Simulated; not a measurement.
# HfIN (layers cut from the bulk crystal): the gap up the ladder of methods

Aim: the gap of HfIN (layers cut from the bulk crystal) at several levels of theory on one structure, with the time that each takes.

Method: density functionals, hybrids and G0W0, plane waves, PAW.

**1. The structure**

The cell holds 12 atoms: 4 I, 4 Hf and 4 N. Its edges and angles: a = 3.639 Å, b = 3.639 Å, c = 57.100 Å, α = 90.0°, β = 90.0°, γ = 120.0°. It derives from HfIN. Regions: layer 1, 6 atoms (2 I, 2 Hf and 2 N); layer 2, 6 atoms (2 I, 2 Hf and 2 N). Vacuum lies along c.

The structure was relaxed with PBEsol-D3(BJ). In the band run's own cell and settings the largest force is 0.11 eV/Å. The runs that relaxed it are not among those shown. Spin-orbit coupling is left out unless a step names it. The Coulomb interaction is cut off across the vacuum.

The logs state that the PAW files were generated under PBE.

**2. PBEsol on the 6×6×1 mesh**

Levels along a band path and on the mesh show where this functional puts the band edges.

This step: DFT, PBEsol, plane waves, PAW; PAW set soft_1.

input.yaml

```yaml
crystal:
  lattice:
    - [3.6386753935, 0.0, 0.0]
    - [-1.8193376967, 3.1511853269, 0.0]
    - [0.0, 0.0, 57.1]
  atoms:
    - { symbol: I, position: [0.6069530733, 0.3930469267, 0.3513734926] }
    - { symbol: Hf, position: [0.27361974, 0.72638026, 0.3894079724] }
    - { symbol: "N", position: [0.9402864067, 0.0597135933, 0.3963439252] }
    - { symbol: "N", position: [0.27361974, 0.72638026, 0.4267666621] }
    - { symbol: Hf, position: [0.9402864067, 0.0597135933, 0.433697563] }
    - { symbol: I, position: [0.6069530733, 0.3930469267, 0.4716045583] }
    - { symbol: I, position: [0.9402864067, 0.0597135933, 0.5283954417] }
    - { symbol: Hf, position: [0.6069530733, 0.3930469267, 0.566302437] }
    - { symbol: "N", position: [0.27361974, 0.72638026, 0.5732333379] }
    - { symbol: "N", position: [0.6069530733, 0.3930469267, 0.6036560748] }
    - { symbol: Hf, position: [0.27361974, 0.72638026, 0.6105920276] }
    - { symbol: I, position: [0.9402864067, 0.0597135933, 0.6486265074] }
  periodic: [true, true, false]
kpoints:
  mp_grid: { grid: [6, 6, 1] }
  band_path:
    path:
      - [0, 0, 0]
      - [0.5, 0, 0]
      - [0.3333333333333, 0.3333333333333, 0]
      - [0, 0, 0]
    npoints: 10
hamiltonian:
  xc: pbesol
  pseudopotentials: { kind: paw, paw: { folder: soft_1 }, xc_functional: pbe }
scf:
  occupations: { method: fermi_dirac, width: 0.02 }
  n_extra_bands: 8
output:
  eigenvalues: true
  forces: true
  stress: true
  write_density: true
  write_potential: true
  elf: true
  volumetric_format: npy
```

Started as:

```
$ dft run input.yaml --threads 2 --pin off --max-ram 92160MiB --backend cuda --events-out ev --progress --plain --runs-dir out --devices 1 --max-vram 13GiB
```

Numbers of over 12 decimals in the logs are rounded to 6 here.

The program printed:

```text
scf.n_extra_bands = 8 over 96 filled bands (N_el = 192.0): the run solves 104 bands
GPUs: using 1 of 1 available (devices: 1).
Engine: dft, x86_64-unknown-linux-gnu
Pseudopotentials: kind: paw
Pseudopotential: I, paw, valence charge 17, recommended cutoff 420 eV (normal), soft_1/I.paw
Pseudopotential: Hf, paw, valence charge 26, recommended cutoff 420 eV (normal), soft_1/Hf.paw
Pseudopotential: N, paw, valence charge 5, recommended cutoff 420 eV (normal), soft_1/N.paw
Functional definition: PBEsol
  exchange = pbesol_x
  correlation = pbesol_c
device memory: the entry about to start is reckoned to put 5.3 GiB on a device that reports 43.7 GiB free (of which the cap on the GPU budget leaves the run 13.0 GiB)
GPU FFT provider: cuFFT
GPU libraries: cuBLAS 13.8.2, cuFFT 12.4.0, cuSOLVER 12.3.4
Crystal: 12 atoms, lattice volume = 654.717 Å³
Basis set: ecut = 420 eV, 12599 PW (Γ), exchange–correlation on 50×50×768 points (8 copies of the dense FFT grid, shifted against one another)
Bands: 104, of which v1, the nominal top of the filled ones, is band 96 counted from 1 (95 counted from 0)
Symmetry: 12 space group operations
Space group: P-3m1 (ITA 164), of the structure as read, at distance tolerance 8.7e-5 Å
k-points: 7 of 36
Non-local potential: I, projectors of the file, l = 0: 2, l = 1: 2, l = 2: 2, l = 3: 1
Non-local potential: Hf, projectors of the file, l = 0: 3, l = 1: 2, l = 2: 2, l = 3: 3
Non-local potential: N, projectors of the file, l = 0: 2, l = 1: 2, l = 2: 1
PAW form: soft (Blöchl's): semilocal exchange-correlation on the pseudo side does not see the compensation charge
PAW frozen core: I, regenerated for the run's functional, and the local potential with it (the file was generated under x = pbe(κ = 0.804, μ = 0.219515), c = pbe(β = 0.066725))
PAW frozen core: Hf, regenerated for the run's functional, and the local potential with it (the file was generated under x = pbe(κ = 0.804, μ = 0.219515), c = pbe(β = 0.066725))
PAW frozen core: N, regenerated for the run's functional, and the local potential with it (the file was generated under x = pbe(κ = 0.804, μ = 0.219515), c = pbe(β = 0.066725))
PAW one-centre angular grid: I, 590 points (default); XC on 64 Gauss nodes
PAW one-centre angular grid: Hf, 590 points (default); XC on 64 Gauss nodes
PAW one-centre angular grid: N, 110 points (default); XC on 64 Gauss nodes
Initial density: superposition of atomic densities (neutral atoms: chi_scale 0, normalization atom)
Initial wavefunctions: pseudopotential atomic-orbital guess
GPU buffer pool allocated for 240000 grid points (all kernels)
GPU transforms: local potential and band sums: pruned to the plane-wave sphere, on 25×25×384
Functional: x = pbesol(κ = 0.804, μ = 0.123457), c = pbesol(β = 0.046)
SCF iter   1: F=—  HF=-93669.642073 eV  |F-HF|=—  |Δ(HF+E_count)|=         —  Δρ=7.24e-2  dr2=5.77e1  ethr=3.10e-3  ⟨swp⟩=10.4  Hψ=4187  notcnv=0
preconditioner: auto → LDOS  [insulator: Δε(μ)=0.075 eV  Ē_g=11.421 eV  σ=0.020 eV  W_gap=0.74  n_scr=142 (ndim 8)  ℏωp=15.9 eV  f_vac=0.641  D(μ)=1.37/eV (n_scr^D=10)  ε∞_Penn≈2.9  β→1.0]
SCF iter   2: F=—  HF=-93685.602297 eV  |F-HF|=—  |Δ(HF+E_count)|=    1.60e1  Δρ=1.28e-1  dr2=1.52e2  ethr=3.10e-3  ⟨swp⟩=8.6  Hψ=2531  notcnv=0  defer=21  recentre
SCF iter   3: F=—  HF=-93656.761891 eV  |F-HF|=—  |Δ(HF+E_count)|=    2.88e1  Δρ=1.38e-2  dr2=2.07e0  ethr=3.10e-3  ⟨swp⟩=5.4  Hψ=2255  notcnv=0  defer=11
SCF iter   4: F=—  HF=-93656.462291 eV  |F-HF|=—  |Δ(HF+E_count)|=   3.00e-1  Δρ=5.65e-3  dr2=1.37e0  ethr=1.08e-3  ⟨swp⟩=4.1  Hψ=1537  notcnv=0  defer=18
SCF iter   5: F=—  HF=-93656.284832 eV  |F-HF|=—  |Δ(HF+E_count)|=   1.77e-1  Δρ=2.55e-3  dr2=2.61e-1  ethr=7.12e-4  ⟨swp⟩=4.7  Hψ=1439  notcnv=0  defer=16
SCF iter   6: F=—  HF=-93656.257718 eV  |F-HF|=—  |Δ(HF+E_count)|=   2.71e-2  Δρ=1.21e-3  dr2=8.15e-2  ethr=1.36e-4  ⟨swp⟩=4.3  Hψ=1289  notcnv=0  defer=16
SCF iter   7: F=—  HF=-93656.251126 eV  |F-HF|=—  |Δ(HF+E_count)|=   6.59e-3  Δρ=9.54e-4  dr2=1.46e-2  ethr=4.25e-5  ⟨swp⟩=6.4  Hψ=1259  notcnv=0  defer=16
SCF iter   8: F=—  HF=-93656.247936 eV  |F-HF|=—  |Δ(HF+E_count)|=   3.19e-3  Δρ=4.41e-4  dr2=8.15e-4  ethr=7.61e-6  ⟨swp⟩=4.1  Hψ=1379  notcnv=0  defer=15
SCF iter   9: F=—  HF=-93656.248319 eV  |F-HF|=—  |Δ(HF+E_count)|=   3.83e-4  Δρ=2.89e-4  dr2=7.96e-4  ethr=4.24e-7  ⟨swp⟩=3.4  Hψ=1803  notcnv=0  defer=15
SCF iter  10: F=—  HF=-93656.248632 eV  |F-HF|=—  |Δ(HF+E_count)|=   3.13e-4  Δρ=1.23e-4  dr2=1.82e-4  ethr=4.14e-7  ⟨swp⟩=2.9  Hψ=1327  notcnv=0  defer=15
SCF iter  11: F=—  HF=-93656.247972 eV  |F-HF|=—  |Δ(HF+E_count)|=   6.60e-4  Δρ=5.19e-5  dr2=1.75e-5  ethr=9.47e-8  ⟨swp⟩=3.7  Hψ=1697  notcnv=0  defer=15
SCF iter  12: F=—  HF=-93656.249172 eV  |F-HF|=—  |Δ(HF+E_count)|=   1.20e-3  Δρ=2.61e-5  dr2=3.46e-6  ethr=9.13e-9  ⟨swp⟩=3.0  Hψ=1746  notcnv=0  defer=15
SCF iter  13: F=—  HF=-93656.249174 eV  |F-HF|=—  |Δ(HF+E_count)|=   1.45e-6  Δρ=1.03e-5  dr2=7.72e-7  ethr=1.80e-9  ⟨swp⟩=3.1  Hψ=1371  notcnv=0  defer=15
SCF iter  14: F=—  HF=-93656.249174 eV  |F-HF|=—  |Δ(HF+E_count)|=   2.51e-7  Δρ=3.38e-6  dr2=1.44e-7  ethr=4.02e-10  ⟨swp⟩=3.4  Hψ=1585  notcnv=0  defer=15
SCF iter  15: F=-93656.249174 eV  HF=-93656.249174 eV  |F-HF|=1.54e-8  |Δ(HF+E_count)|=   2.04e-8  Δρ=1.45e-6  dr2=3.76e-8  ethr=5.21e-11  ⟨swp⟩=29.1  Hψ=9772  notcnv=0
SCF 1 converged in 15 iterations: F = -93656.249174 eV  dr2 = 3.76e-8
[...]
device memory: the entry about to start is reckoned to put 3.9 GiB on a device that reports 54.5 GiB free (of which the cap on the GPU budget leaves the run 13.0 GiB)
NSCF: frozen V_eff on 31 k-points
WARN: The output density's exchange-correlation potential varies sharply where the density is thin. Do not read a vacuum level from v_tot or v_xc, or from such a field of the output density. On a cell that repeats whose density bears no net charge and no dipole along the vacuum's axis use v_es (v_loc + v_h of the components); under efield.dipole_correction with no amplitude use v_es + v_field, which holds any externa [...]
SCF converged after 15 iterations
Free energy (F): -93656.249174 eV
Harris-Foulkes:  -93656.249174 eV  (|F-HF|=1.54e-8)
Internal energy: -93656.249174 eV  (E = F + TS)
E sigma→0 (E₀):  -93656.249174 eV
Fermi energy:    -4.469139 eV
--- Per-component energies (eV) ---
  E_band       = -5006.513845
  E_kinetic    = 2788.834159
  E_local      = -2332403.290043  (includes V_loc(G=0)·N_el)
  E_nonlocal   = 886.782782
  E_hartree    = 1163571.179247
  E_xc         = -1726.732191
  E_vxc        = -1767.579090  (∫ρ·V_xc dr)
  E_paw        = -49618.738772  (= ΣΔE_a)
  E_vpaw       = -1653.746008  (= ΣTr[D̂ρ^β])
  E_aug_tail   = -0.006443  (compensation charges beyond the density's cutoff)
  E_ewald      = 1122838.956923
  E_core_change = 6.765163  (= ΣΔE_core)
  E_smearing   = -0.000000  (= −TS)
  E_closure    = -0.000000  (closes the sum)
  Σ components = -93656.249174   (vs F -93656.249174, Δ=0.00e0)
--- Forces (eV/Å), atoms counted from 1 ---
  atom   1  I     -0.00000000    -0.00000000    -0.11391858
  atom   2  Hf    -0.00000000     0.00000000    -0.06346504
  atom   3  N      0.00000000    -0.00000000    -0.01451123
  atom   4  N     -0.00000000     0.00000000     0.00391900
  atom   5  Hf     0.00000000    -0.00000000    -0.01357164
  atom   6  I      0.00000000    -0.00000000     0.00541718
  atom   7  I     -0.00000000     0.00000000    -0.00541718
  atom   8  Hf    -0.00000000     0.00000000     0.01357164
  atom   9  N      0.00000000    -0.00000000    -0.00391900
  atom  10  N     -0.00000000     0.00000000     0.01451123
  atom  11  Hf     0.00000000    -0.00000000     0.06346504
  atom  12  I      0.00000000     0.00000000     0.11391858
  max |Σ_I F_I| component: 1.32e-16 eV/Å
--- 2D stress c σ (N/m, compression-positive) ---
        5.213037      -0.000000       0.000000
       -0.000000       5.213037       0.000000
        0.000000       0.000000       0.000000
  P = ½ c Tr σ = 5.2130 N/m
--- Band table (eV; the first three rows and the last of 7) ---
  k-point 0: bands = [... 92 lower, -4.9513, -4.9513, -4.8910, -4.8910, -2.8162, -2.7362, -2.7325, -2.7325, ... 4 higher]
  k-point 1: bands = [... 92 lower, -5.6051, -5.5753, -5.4213, -5.3183, -2.5960, -2.5184, -2.4538, -2.4214, ... 4 higher]
  k-point 2: bands = [... 92 lower, -6.3029, -6.1618, -6.1356, -6.0209, -2.2985, -2.2225, -2.1858, -2.1483, ... 4 higher]
  k-point 6: bands = [... 92 lower, -7.2491, -7.1359, -6.2060, -6.2060, -4.0343, -4.0343, -2.7232, -2.7232, ... 4 higher]
```

It took 13 s on 1 × NVIDIA H100 80GB HBM3 (shared by 6 runs) with 2 threads of AMD EPYC 7R13 (Zen 3), shared host; peak memory 1.3 GiB.

This step gave:

| Property | Result |
| --- | --- |
| filled bands | 96 |
| gap | 0.8567 eV |
| valence top at | Γ |
| conduction bottom at | K |
| least direct gap | 2.075 eV |
| cell height | 57.10 Å |
| thickness between outer atoms | 16.97 Å |
| ionisation potential (top face) | 4.891 eV |
| electron affinity (top face) | 4.034 eV |

Over mesh and path the gap is 0.857 eV, from k = Γ to k = (0.333, 0.333, 0.000). The least direct gap found is 2.075 eV, at k = Γ. The program's warnings for this run: xc potential rough in thin density.

**3. PBEsol+SOC on the 6×6×1 mesh**

This run has two-component orbitals with spin-orbit coupling.

This step: DFT, PBEsol with spin-orbit coupling, plane waves, PAW; PAW set soft_1.

Changes to input.yaml since step 2:

```diff
@@ -22,14 +22,13 @@
   band_path:
-    path:
-      - [0, 0, 0]
-      - [0.5, 0, 0]
-      - [0.3333333333333, 0.3333333333333, 0]
-      - [0, 0, 0]
-    npoints: 10
+    path: [[0.0, 0.0, 0.0], [0.5, 0.0, 0.0], [0.3333333333, 0.3333333333, 0.0]]
+    npoints: 1
 hamiltonian:
   xc: pbesol
-  pseudopotentials: { kind: paw, paw: { folder: soft_1 }, xc_functional: pbe }
+  pseudopotentials: { kind: paw_fr, paw: { folder: soft_1 }, xc_functional: pbe }
 scf:
   occupations: { method: fermi_dirac, width: 0.02 }
-  n_extra_bands: 8
+  n_extra_bands: 16
+magnetization:
+  noncollinear: true
+  spin_orbit: true
 output:
@@ -38,5 +37 @@
   stress: true
-  write_density: true
-  write_potential: true
-  elf: true
-  volumetric_format: npy
```

The program printed:

```text
[...]
GPUs: using 1 of 1 available (devices: 1).
[...]
non-collinear run that drives no moment, with spin-orbit: no starting moment large enough to seed its density (crystal.atoms[].spin), no starting occupations that ask for one, no magnetisation constraint and no magnetic field, so the semilocal B_xc is pinned to zero
[...]
GPU FFT provider: cuFFT
GPU libraries: cuBLAS 13.8.2, cuFFT 12.4.0, cuSOLVER 12.3.4
Crystal: 12 atoms, lattice volume = 654.717 Å³
Basis set: ecut = 420 eV, 12599 PW (Γ), exchange–correlation on 50×50×768 points (8 copies of the dense FFT grid, shifted against one another)
Bands: 208, of which v1, the nominal top of the filled ones, is band 192 counted from 1 (191 counted from 0)
Symmetry: 12 space group operations + 12 with time reversal
[...]
k-points: 7 of 36
[...]
atom   8  Hf     0.00000000     0.00000000     0.04706722
  atom   9  N      0.00000000    -0.00000000    -0.00439279
  atom  10  N     -0.00000000     0.00000000     0.01417803
  atom  11  Hf     0.00000000    -0.00000000     0.02990908
  atom  12  I      0.00000000    -0.00000000     0.11935466
  max |Σ_I F_I| component: 3.70e-17 eV/Å
--- 2D stress c σ (N/m, compression-positive) ---
        4.892497      -0.000000       0.000000
       -0.000000       4.892497       0.000000
        0.000000       0.000000       0.000000
  P = ½ c Tr σ = 4.8925 N/m
--- Band table (eV; the first three rows and the last of 7) ---
  k-point 0: bands = [... 188 lower, -4.5318, -4.5318, -4.4641, -4.4641, -2.8694, -2.8694, -2.8321, -2.8321, ... 12 higher]
  k-point 1: bands = [... 188 lower, -5.2538, -5.2538, -5.1521, -5.1521, -2.5770, -2.5770, -2.5023, -2.5023, ... 12 higher]
  k-point 2: bands = [... 188 lower, -6.0043, -6.0043, -5.8270, -5.8270, -2.3078, -2.3078, -2.2631, -2.2631, ... 12 higher]
  k-point 6: bands = [... 188 lower, -6.1778, -6.1778, -6.1752, -6.1752, -4.0277, -4.0277, -4.0223, -4.0223, ... 12 higher]
[key lines of the parts left out:]
SCF converged after 13 iterations
Magnetization: |M| = 0.0000 μB,  M = (+0.0000, +0.0000, +0.0000) μB
Free energy (F): -93741.014303 eV
Fermi energy:    -4.258186 eV
```

Elapsed: 20 s, on 1 × NVIDIA H100 80GB HBM3 (shared by 6 runs) with 2 threads; peak memory 1.5 GiB; 16 s of CPU time.

This step gave:

```yaml
gap: 0.4364 eV
valence_top_at: Γ
conduction_bottom_at: K
least_direct_gap: 1.595 eV
cell_height: 57.10 Å
thickness_between_outer_atoms: 16.97 Å
ionisation_potential_top_face: 4.464 eV
electron_affinity_top_face: 4.028 eV
```

Over mesh and listed points the gap is 0.436 eV, from k = Γ to k = (0.333, 0.333, 0.000). The least direct gap found is 1.595 eV, at k = Γ. PBEsol+SOC against PBEsol: 0.436 − 0.857 = −0.421 eV, with the same mesh, set of files (read in its fully relativistic form for the spin-orbit run) and cutoff, and both edges at the same k points. The spin-orbit run sees mesh and listed points alone, so its gap is an upper bound: the coupling can move an edge off these points, and the change over the zone, its sign included where it is small, is not known.

**4. HSE06 on the 6×6×1 mesh**

HSE06 mixes in a quarter of exact exchange at short range.

This step: DFT, HSE06, plane waves, PAW; PAW set soft_1.

Changes to input.yaml since step 3:

```diff
@@ -25,13 +25,8 @@
 hamiltonian:
-  xc: pbesol
-  pseudopotentials: { kind: paw_fr, paw: { folder: soft_1 }, xc_functional: pbe }
+  xc: hse06
+  pseudopotentials: { kind: paw, paw: { folder: soft_1 } }
 scf:
-  occupations: { method: fermi_dirac, width: 0.02 }
-  n_extra_bands: 16
-magnetization:
-  noncollinear: true
-  spin_orbit: true
+  occupations: { method: fixed }
+  n_extra_bands: 8
 output:
   eigenvalues: true
-  forces: true
-  stress: true
```

The program printed:

```text
[...]
GPUs: using 1 of 1 available (devices: 1).
[...]
davidson cushion auto → on  (no smearing: the cushion is to keep the highest requested band from converging to the state above it; pin scf.eigensolver.cushion to override)
[...]
GPU FFT provider: cuFFT
GPU libraries: cuBLAS 13.8.2, cuFFT 12.4.0, cuSOLVER 12.3.4
Crystal: 12 atoms, lattice volume = 654.717 Å³
Basis set: ecut = 420 eV, 12599 PW (Γ)
[...]
k-point 0: bands = [... 92 lower, -5.4825, -5.4825, -5.4229, -5.4229, -2.4971, -2.4147, -2.2179, -2.2179, ... 4 higher]
  k-point 1: bands = [... 92 lower, -6.2038, -6.1387, -5.9755, -5.8701, -2.1178, -2.0456, -1.9541, -1.9242, ... 4 higher]
  k-point 2: bands = [... 92 lower, -6.9057, -6.8420, -6.7524, -6.6316, -1.8124, -1.7075, -1.6996, -1.6299, ... 4 higher]
  k-point 6: bands = [... 92 lower, -8.0527, -7.9341, -6.9810, -6.9810, -3.7110, -3.7110, -2.2577, -2.2577, ... 4 higher]
  the weakly bound empty levels are not read free of the cell's end (exact_exchange)
[key lines of the parts left out:]
Free energy (F): -94513.377152 eV
Fermi energy:    -5.422893 eV
```

Elapsed: 3 min, on 1 × NVIDIA H100 80GB HBM3 (shared by 6 runs) with 2 threads; peak memory 3.1 GiB.

This step gave:

```
gap                             : 1.712 eV
valence top at                  : Γ
conduction bottom at            : K
least direct gap                : 2.926 eV
ionisation potential (top face) : 5.423 eV
electron affinity (top face)    : 3.711 eV
exact-exchange fraction         : 0.25
```

Over mesh and listed points the gap is 1.712 eV, from k = Γ to k = (0.333, 0.333, 0.000). The least direct gap found is 2.926 eV, at k = Γ. HSE06 against PBEsol: 1.712 − 0.857 = +0.855 eV, with the same mesh, files and cutoff, and both edges at the same k points. The program's warnings for this run: metallic iterate.

[end of part 1 of 2]

[Paths, hosts, dates, memory and timing lines, banners, echoed tables and standing remarks are left out of the program output.]

[Logs are printed without paths, hosts, clocks, repeated set-up lines and the standing remarks that a program may print on its own settings, such as how far it seeks lower states.]

[Runs of the session that timed out or met a known fault of the program may be left out.]

[Cells called generated may have been cut or substituted from an entry of the Crystallography Open Database or the Materials Project.]

[Hosts, paths, dates, database ids (printed as entryN), source tags and the programs' standing remarks are cut or masked in the printed files.]
